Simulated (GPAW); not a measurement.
# FeS2 (Marcasite): G0W0 on several meshes in GPAW

Wanted: mesh dependence and cost of G0W0 for FeS2 (Marcasite).

Program: GPAW 26.7.0. Level of theory: LDA and many-body steps on it, plane waves. Results are calculated unless marked as measured.

The database entry behind the starting cell differs from later determinations by our own check (an axis about 0.6 % short against later determinations), so it need not match the best structure at ambient conditions.

**1. Starting point**

The structure is orthorhombic, space group Pnnm (No. 58). The conventional cell has a = 4.440 Å, b = 5.390 Å, c = 3.370 Å, α = 90.00°, β = 90.00°, γ = 90.00°. Nearest to Fe lie 6 S at 2.21 to 2.24 Å. Nearest to S lie 3 Fe at 2.21 to 2.24 Å and 1 S at 2.25 Å. Farther neighbours and most contacts between anions are not listed.

Coordinates:

```xyz
6
Lattice="4.4400 0.0000 0.0000 0.0000 5.3900 0.0000 0.0000 0.0000 3.3700" Properties=species:S:1:pos:R:3 pbc="T T T"
Fe    0.0000    0.0000    0.0000
Fe    2.2200    2.6950    1.6850
S     0.9013    2.0212    0.0000
S     1.3187    4.7162    1.6850
S     3.5387    3.3687    0.0000
S     3.1213    0.6737    1.6850
```

The cell and positions come from the Crystallography Open Database and are kept as given unless a step says otherwise.

**2. Empty states on the mesh, 4×4×4 mesh, 380 bands**

This step: GPAW 26.7.0; DFT, LDA, plane waves, PAW.

The sums over transitions need many empty states on a uniform mesh; this step solves for them.

File run.py:

```python
import json
import numpy as np
from gpaw.mpi import world
from gpaw import GPAW

calc = GPAW('gs.gpw').fixed_density(kpts={'size': (4, 4, 4), 'gamma': True},
    parallel={'domain': 1, 'band': 1},
    txt='nscf.txt')
calc.diagonalize_full_hamiltonian(nbands=380)
calc.write('full.gpw', mode='all')
res = {}
kpts = calc.get_ibz_k_points()
res['kpts'] = kpts
res['eigenvalues'] = [calc.get_eigenvalues(kpt=k) for k in range(len(kpts))]
res['n_electrons'] = calc.get_number_of_electrons()

if world.rank == 0:
    with open('result.json', 'w') as f:
        json.dump(res, f, default=lambda x: x.tolist())
```

Started as:

```sh
mpirun -n 8 gpaw python run.py
```

Numbers of over 12 decimals in the logs are rounded to 6 here.

What it wrote:

```text
Diagonalizing LCAO Hamiltonian
Converting LCAO to pw mode
convergence criteria:
- Maximum integral of absolute [eigenst]ate change: 4e-08 eV^2 / valence electron
maximum number of iterations: 100

SCF iterations
|iter     |     time |      energy | eigst |  dens |
|iter:   1|  |             | +1.07 |       |
|iter:   2|  |             | -0.66 |       |
|iter:   3|  |             | -1.39 |       |
[...]
|iter:  17|  |             | -7.08 |       |
|iter:  18|  |             | -7.37 |       |
|iter:  19|  |             | -7.51c|       |
SCF steps: 19
  __  _  _
 | _ |_)|_||  |
 |__||  | ||/\| - 26.7.0

Input parameters:
  mode=PW(ecut=600.0),
  convergence={'density': 1e-06, 'bands': -3},
  gpts=array([27, 32, 20]),
  kpts=MonkhorstPack(size=(4, 4, 4), gamma=True),
  maxiter=100,
  nbands=29,
  occupations=Occupations(name='fermi-dirac', width=0.001, fixmagmom=False),
  parallel={'domain': 1, 'band': 1},
  xc=XC(name='LDA')
Matrix size: 2686x2686
# Writing to full.gpw (mode='all')
  [... matrices ...]

timing:  # [seconds]
  Total: 46.424  # ━━━━━━━━━━━━━━━━━━━━━━━━━━━━━━━━━━━━━━━━━━━━━━━━━━━━━━━━━━
```

Wall time 58 s (8 MPI ranks of AMD EPYC 7B13 (Zen 3), shared host); peak memory 6.3 GiB.

This step gave:

- gap: 0.7619 eV
- k of the valence top: 0.25, 0, 0.25
- k of the conduction bottom: 0, 0.5, 0.5
- least direct gap: 1.072 eV
- k points computed: 30
- lowest point of the top converged band, above the valence top: 139.7865 eV

On this mesh the gap is 0.762 eV.

**3. 4×4×4**

G0W0 replaces the xc potential by the self-energy, built once from these orbitals. Only a window of levels is corrected, while the sums run over the empty bands that the input names.

This step: G0W0 on LDA, plane waves, PAW.

File run.py:

```python
import json
import numpy as np
from gpaw.mpi import world
from gpaw.response.g0w0 import G0W0

gw = G0W0('full.gpw',
    filename='gw',
    kpts=[0, 8, 10, 13],
    bands=(18, 22),
    ecut=96,
    nbands=172,
    integrate_gamma='WS',
    ppa=True)
gw.calculate()
res = {mode: {k: v for k, v in r.items() if k != 'sigma_eskwn'}
       for mode, r in gw.all_results.items()}

if world.rank == 0:
    with open('result.json', 'w') as f:
        json.dump(res, f, default=lambda x: x.tolist())
```

Started as:

```sh
mpirun -n 8 gpaw python run.py
```

What it wrote:

```text
Using integrator: PointIntegrator
FrequencyGridDescriptor(from 0.000+0.000j to 0.000+27.211j eV, 2 points)
Nonperiodic BCs:  [False False False]
Using integrator: PointIntegrator
FrequencyGridDescriptor(from 0.000+0.000j to 0.000+27.211j eV, 2 points)
Nonperiodic BCs:  [False False False]
  ___  _ _ _
 |   || | | |
 | | || | | |
 |__ ||_____|
 |___|

BZ k-points: Symmetries present (total): 4

  [... matrices ...]
64 k-points: 4 x 4 x 4 Monkhorst-Pack grid + [1/8,1/8,1/8]
30 k-points in the irreducible part of the Brillouin zone
       k-points in crystal coordinates                weights
   0:     0.00000000    0.00000000    0.00000000          1/64
   1:     0.00000000    0.00000000    0.25000000          2/64
   2:     0.00000000    0.00000000    0.50000000          1/64
   3:     0.00000000    0.25000000    0.00000000          2/64
   4:     0.00000000    0.25000000    0.25000000          4/64
   5:     0.00000000    0.25000000    0.50000000          2/64
   6:     0.00000000    0.50000000    0.00000000          1/64
   7:     0.00000000    0.50000000    0.25000000          2/64
   8:     0.00000000    0.50000000    0.50000000          1/64
   9:     0.25000000   -0.25000000    0.00000000          2/64
          ...
  29:     0.50000000    0.50000000    0.50000000          1/64

Distributing spins, k-points and bands (1 x 4 x 4) over 8 processes
Number of blocks: 1

Quasi particle states:
k-points (IBZ indices): [0, 8, 10, 13]
Band range: (18, 22)
  [... matrices ...]
Computational parameters:
Plane wave cut-off: 96 eV
Number of bands: 172
Coulomb cutoff: None
Broadening: 0.1 eV

fxc modes: GW
Kernel: RPA
Using Godby-Needs plasmon-pole approximation:
  Fitting energy: i*E0, E0 = 1.000 Hartree
Summing all q:

Calculating screened Coulomb potential
No Coulomb truncation
FrequencyGridDescriptor(from 0.000+0.000j to 0.000+27.211j eV, 2 points)
Removing empty qpoint cache files...

Calculating chi0 body with:
    Ground state adapter containing:
    Number of spins: 1
    Number of kpoints: 64
    Number of irreducible kpoints: 30
    Number of completely occupied states: 20
    Number of partially occupied states: 20
    Occupied states memory: 5.2734375 M / cpu

    Linear response parametrization:
    q_c: [0.0, 0.0, 0.0]
    Number of frequency points: 2
    Planewave cutoff: 96.0
    Number of bands: 172
    Number of planewaves: 175
    Broadening (eta): 1e-06
    comm.size: 8
    kncomm.size: 8
    blockcomm.size: 1

    Memory estimate of potentially large arrays:
        chi0_wGG: 0.934601 M / cpu
Integrating chi0 body.

Symmetries of q_c:
    Direct symmetries (Uq -> q): 4
    Indirect symmetries (TUq -> q): 0
In total 4 allowed symmetries.

  [... matrices ...]
30 groups of equivalent kpoints. 53.125% reduction.

Integral kind: response function
Integrating chi0 head and wings.

Symmetries of q_c:
    Direct symmetries (Uq -> q): 4
    Indirect symmetries (TUq -> q): 0
In total 4 allowed symmetries.

  [... matrices ...]
30 groups of equivalent kpoints. 53.125% reduction.

Integral kind: response function wings

Calculating chi0 body with:
    Ground state adapter containing:
    Number of spins: 1
    Number of kpoints: 64
    Number of irreducible kpoints: 30
    Number of completely occupied states: 20
    Number of partially occupied states: 20
    Occupied states memory: 5.2734375 M / cpu

    Linear response parametrization:
[... the further q-points ...]

Results:
f:      Occupation numbers
eps:     KS-eigenvalues [eV]
vxc:     KS vxc [eV]
exx:     Exact exchange [eV]
sigma:   Self-energies [eV]
dsigma:  Self-energy derivatives
Z:       Renormalization factors
qp:      QP-energies [eV]

k-point 0 (0): (0.000, 0.000, 0.000)                GW
band       f     eps     vxc     exx   sigma  dsigma       Z      qp
                                                                   GW
  18   1.000   8.589 -29.479 -33.436   4.759  -0.442   0.693   9.145
  19   1.000   8.831 -28.649 -30.392   2.605  -0.414   0.707   9.440
  20   0.000  10.541 -16.007 -11.995  -3.360  -0.270   0.787  11.055
  21   0.000  10.759 -30.646 -25.942  -3.504  -0.414   0.707  11.608

k-point 1 (8): (0.000, 0.500, 0.500)                GW
band       f     eps     vxc     exx   sigma  dsigma       Z      qp
                                                                   GW
  18   1.000   9.027 -30.259 -35.750   6.202  -0.454   0.688   9.515
  19   1.000   9.027 -30.259 -35.750   6.201  -0.454   0.688   9.515
[...]
k-point 2 (10): (0.250, -0.250, 0.250)                GW
band       f     eps     vxc     exx   sigma  dsigma       Z      qp
                                                                   GW
[...]
k-point 3 (13): (0.250, 0.000, 0.250)                GW
band       f     eps     vxc     exx   sigma  dsigma       Z      qp
                                                                   GW
[...]
19   1.000   9.379 -28.454 -32.736   4.914  -0.414   0.707   9.826
  20   0.000  10.618 -27.311 -20.843  -5.232  -0.385   0.722  11.510
  21   0.000  10.994 -27.384 -21.845  -4.408  -0.386   0.722  11.811
```

Elapsed: 2.5 min, on 8 MPI ranks; peak memory 3.4 GiB.

This step gave:

- G0W0 gap on the mesh: 1.229 eV
- least direct G0W0 gap on the computed points: 1.505 eV
- Z at the valence top: 0.7070
- Z at the conduction bottom: 0.7871
- starting gap on the mesh: 0.7619 eV
- k of the valence top: 0.25, 0, 0.25
- k of the conduction bottom: 0, 0, 0

The gap on the mesh goes from 0.76 eV to 1.23 eV, a correction of +0.47 eV.

**4. Empty states on the mesh, 2×2×4 mesh, 182 bands**

This step: DFT, LDA, plane waves, PAW.

File run.py:

```python
import json
import numpy as np
from gpaw.mpi import world
from gpaw import GPAW

calc = GPAW('gs.gpw').fixed_density(kpts={'size': (2, 2, 4), 'gamma': True},
    nbands=212,
    convergence={'bands': 182},
    txt='nscf.txt')
calc.write('full.gpw', mode='all')
res = {}
kpts = calc.get_ibz_k_points()
res['kpts'] = kpts
res['eigenvalues'] = [calc.get_eigenvalues(kpt=k) for k in range(len(kpts))]
res['n_electrons'] = calc.get_number_of_electrons()

if world.rank == 0:
    with open('result.json', 'w') as f:
        json.dump(res, f, default=lambda x: x.tolist())
```

Started as:

```sh
mpirun -n 8 gpaw python run.py
```

What it wrote:

```text
Diagonalizing LCAO Hamiltonian
Converting LCAO to pw mode
convergence criteria:
- Maximum integral of absolute [eigenst]ate change: 4e-08 eV^2 / valence electron
maximum number of iterations: 100

SCF iterations
|iter     |     time |      energy | eigst |  dens |
|iter:   1|  |             | +4.38 |       |
|iter:   2|  |             | +3.17 |       |
|iter:   3|  |             | +1.99 |       |
[...]
|iter:  13|  |             | -6.55 |       |
|iter:  14|  |             | -7.15 |       |
|iter:  15|  |             | -7.53c|       |
SCF steps: 15
  __  _  _
 | _ |_)|_||  |
 |__||  | ||/\| - 26.7.0

Input parameters:
  mode=PW(ecut=600.0),
  convergence={'bands': 182},
  gpts=array([27, 32, 20]),
  kpts=MonkhorstPack(size=(2, 2, 4), gamma=True),
  maxiter=100,
  nbands=212,
  occupations=Occupations(name='fermi-dirac', width=0.001, fixmagmom=False),
  parallel={},
  xc=XC(name='LDA')
# Writing to full.gpw (mode='all')
  [... matrices ...]

timing:  # [seconds]
  Total: 0.179  # ━━━━━━━━━━━━━━━━━━━━━━━━━━━━━━━━━━━━━━━━━━━━━━━━━━━━━━━━━━━
```

It took 27 s on 8 MPI ranks; peak memory 1.6 GiB; 3.5 min of CPU time.

Numbers from this step:

```
gap                                                           : 0.7702 eV
k of the valence top                                          : 0, 0.5, 0.25
k of the conduction bottom                                    : 0, 0.5, 0.5
least direct gap                                              : 1.114 eV
k points computed                                             : 12
lowest point of the top converged band, above the valence top : 76.3670 eV
```

On this mesh the gap is 0.770 eV.

**5. 2×2×4**

This step: G0W0 on LDA, plane waves, PAW.

File run.py:

```python
import json
import numpy as np
from gpaw.mpi import world
from gpaw.response.g0w0 import G0W0

gw = G0W0('full.gpw',
    filename='gw',
    kpts=[0, 4, 5],
    bands=(18, 22),
    ecut=96,
    nbands=172,
    integrate_gamma='WS',
    ppa=True)
gw.calculate()
res = {mode: {k: v for k, v in r.items() if k != 'sigma_eskwn'}
       for mode, r in gw.all_results.items()}

if world.rank == 0:
    with open('result.json', 'w') as f:
        json.dump(res, f, default=lambda x: x.tolist())
```

Started as:

```sh
mpirun -n 8 gpaw python run.py
```

What it wrote:

```text
Using integrator: PointIntegrator
FrequencyGridDescriptor(from 0.000+0.000j to 0.000+27.211j eV, 2 points)
Nonperiodic BCs:  [False False False]
Using integrator: PointIntegrator
FrequencyGridDescriptor(from 0.000+0.000j to 0.000+27.211j eV, 2 points)
Nonperiodic BCs:  [False False False]
  ___  _ _ _
 |   || | | |
 | | || | | |
 |__ ||_____|
 |___|

BZ k-points: Symmetries present (total): 4

  [... matrices ...]
16 k-points: 2 x 2 x 4 Monkhorst-Pack grid + [1/4,1/4,1/8]
12 k-points in the irreducible part of the Brillouin zone
       k-points in crystal coordinates                weights
   0:     0.00000000    0.00000000    0.00000000          1/16
   1:     0.00000000    0.00000000    0.25000000          2/16
   2:     0.00000000    0.00000000    0.50000000          1/16
[...]
9:     0.50000000    0.50000000    0.00000000          1/16
          ...
  11:     0.50000000    0.50000000    0.50000000          1/16

Distributing spins, k-points and bands (1 x 3 x 4) over 8 processes
Number of blocks: 1

Quasi particle states:
k-points (IBZ indices): [0, 4, 5]
Band range: (18, 22)
  [... matrices ...]
Computational parameters:
Plane wave cut-off: 96 eV
Number of bands: 172
Coulomb cutoff: None
Broadening: 0.1 eV

fxc modes: GW
Kernel: RPA
Using Godby-Needs plasmon-pole approximation:
  Fitting energy: i*E0, E0 = 1.000 Hartree
Summing all q:

Calculating screened Coulomb potential
No Coulomb truncation
FrequencyGridDescriptor(from 0.000+0.000j to 0.000+27.211j eV, 2 points)
Removing empty qpoint cache files...

Calculating chi0 body with:
    Ground state adapter containing:
    Number of spins: 1
    Number of kpoints: 16
    Number of irreducible kpoints: 12
    Number of completely occupied states: 20
    Number of partially occupied states: 20
[...]
chi0_wGG: 0.934601 M / cpu
Integrating chi0 body.

Symmetries of q_c:
    Direct symmetries (Uq -> q): 4
    Indirect symmetries (TUq -> q): 0
In total 4 allowed symmetries.

  [... matrices ...]
12 groups of equivalent kpoints. 25.0% reduction.

Integral kind: response function
Integrating chi0 head and wings.

Symmetries of q_c:
    Direct symmetries (Uq -> q): 4
    Indirect symmetries (TUq -> q): 0
In total 4 allowed symmetries.

  [... matrices ...]
12 groups of equivalent kpoints. 25.0% reduction.

Integral kind: response function wings

Calculating chi0 body with:
    Ground state adapter containing:
    Number of spins: 1
    Number of kpoints: 16
    Number of irreducible kpoints: 12
    Number of completely occupied states: 20
    Number of partially occupied states: 20
    Occupied states memory: 5.2734375 M / cpu

    Linear response parametrization:
[... the further q-points ...]

Results:
f:      Occupation numbers
eps:     KS-eigenvalues [eV]
vxc:     KS vxc [eV]
exx:     Exact exchange [eV]
sigma:   Self-energies [eV]
dsigma:  Self-energy derivatives
Z:       Renormalization factors
qp:      QP-energies [eV]

k-point 0 (0): (0.000, 0.000, 0.000)                GW
band       f     eps     vxc     exx   sigma  dsigma       Z      qp
                                                                   GW
  18   1.000   8.589 -29.479 -33.475   4.783  -0.441   0.694   9.135
  19   1.000   8.831 -28.649 -30.524   2.718  -0.413   0.708   9.428
  20   0.000  10.541 -16.007 -11.870  -3.475  -0.268   0.789  11.064
[...]
k-point 1 (4): (0.000, 0.500, 0.250)                GW
band       f     eps     vxc     exx   sigma  dsigma       Z      qp
                                                                   GW
[...]
k-point 2 (5): (0.000, 0.500, 0.500)                GW
band       f     eps     vxc     exx   sigma  dsigma       Z      qp
                                                                   GW
[...]
20   0.000  10.141 -30.792 -24.912  -4.527  -0.414   0.707  11.098
  21   0.000  10.141 -30.792 -24.912  -4.527  -0.414   0.707  11.098
```

Run time: 31 s. Hardware: 8 MPI ranks; peak memory 2.6 GiB; 4 min of CPU time.

This step gave:

```yaml
g0w0_gap_on_the_points_computed: 1.265 eV
least_direct_g0w0_gap_on_the_computed_points: 1.590 eV
z_at_the_valence_top: 0.7068
z_at_the_conduction_bottom: 0.7888
starting_gap_on_the_mesh: 0.7702 eV
k_of_the_valence_top: 0, 0.5, 0.25
k_of_the_conduction_bottom: 0, 0, 0
```

Against G0W0 in GPAW (4×4×4 mesh, 172 bands, screening to 96 eV, Godby-Needs plasmon pole), the gap moves by +0.037 eV.

**6. The runs together**

Times are wall times on 8 MPI ranks of AMD EPYC 7B13 (Zen 3), shared host, good to a factor of about two.

```tsv
run	mesh	bands	screening cutoff (eV)	DFT gap (eV)	gap on the mesh (eV)	direct (eV)	time
4×4×4	4×4×4	172	96	0.762	1.229	1.505	2.5 min
2×2×4	2×2×4	172	96	0.770	1.265	1.590	31 s
```

**7. Results**

```
4×4×4        : 1.229 eV
2×2×4        : 1.265 eV
known limits : not at the basis limit; no spin polarisation; d states lean on the start; coarse k mesh
```

2×2×4: +0.037 eV against 4×4×4, +0.008 eV of it in the start. Bands and cutoff are finite, so the gap is not at the basis limit. The miss can reach some tenths of an eV and take either sign; the mesh is an error of its own. These stock PAW sets were not made for GW. A denser mesh or path gives a starting gap of 0.71 eV: the GW mesh misses a band edge, so its gaps are not the fundamental one. The 4×4×4 mesh is coarse for this cell, which bears on the long-range parts of exchange and screening. Mesh or cutoff lie under what a gap needs, so these runs test behaviour and cost; their gaps are not to be quoted. The runs have no spin polarisation. For a closed low-spin shell that is the natural state; where a d or f shell is open it is a constraint, and the gap is then not the crystal's own. With d states at the gap, one-shot GW leans hard on its start.

[Paths, hosts, dates, memory and timing lines, banners, echoed tables and standing remarks are left out of the program output.]

[Logs are printed without paths, hosts, clocks, repeated set-up lines and the standing remarks that a program may print on its own settings, such as how far it seeks lower states.]

[Runs of the session that timed out or met a known fault of the program may be left out.]

[Hosts, paths, dates, database ids (printed as entryN), source tags and the programs' standing remarks are cut or masked in the printed files.]
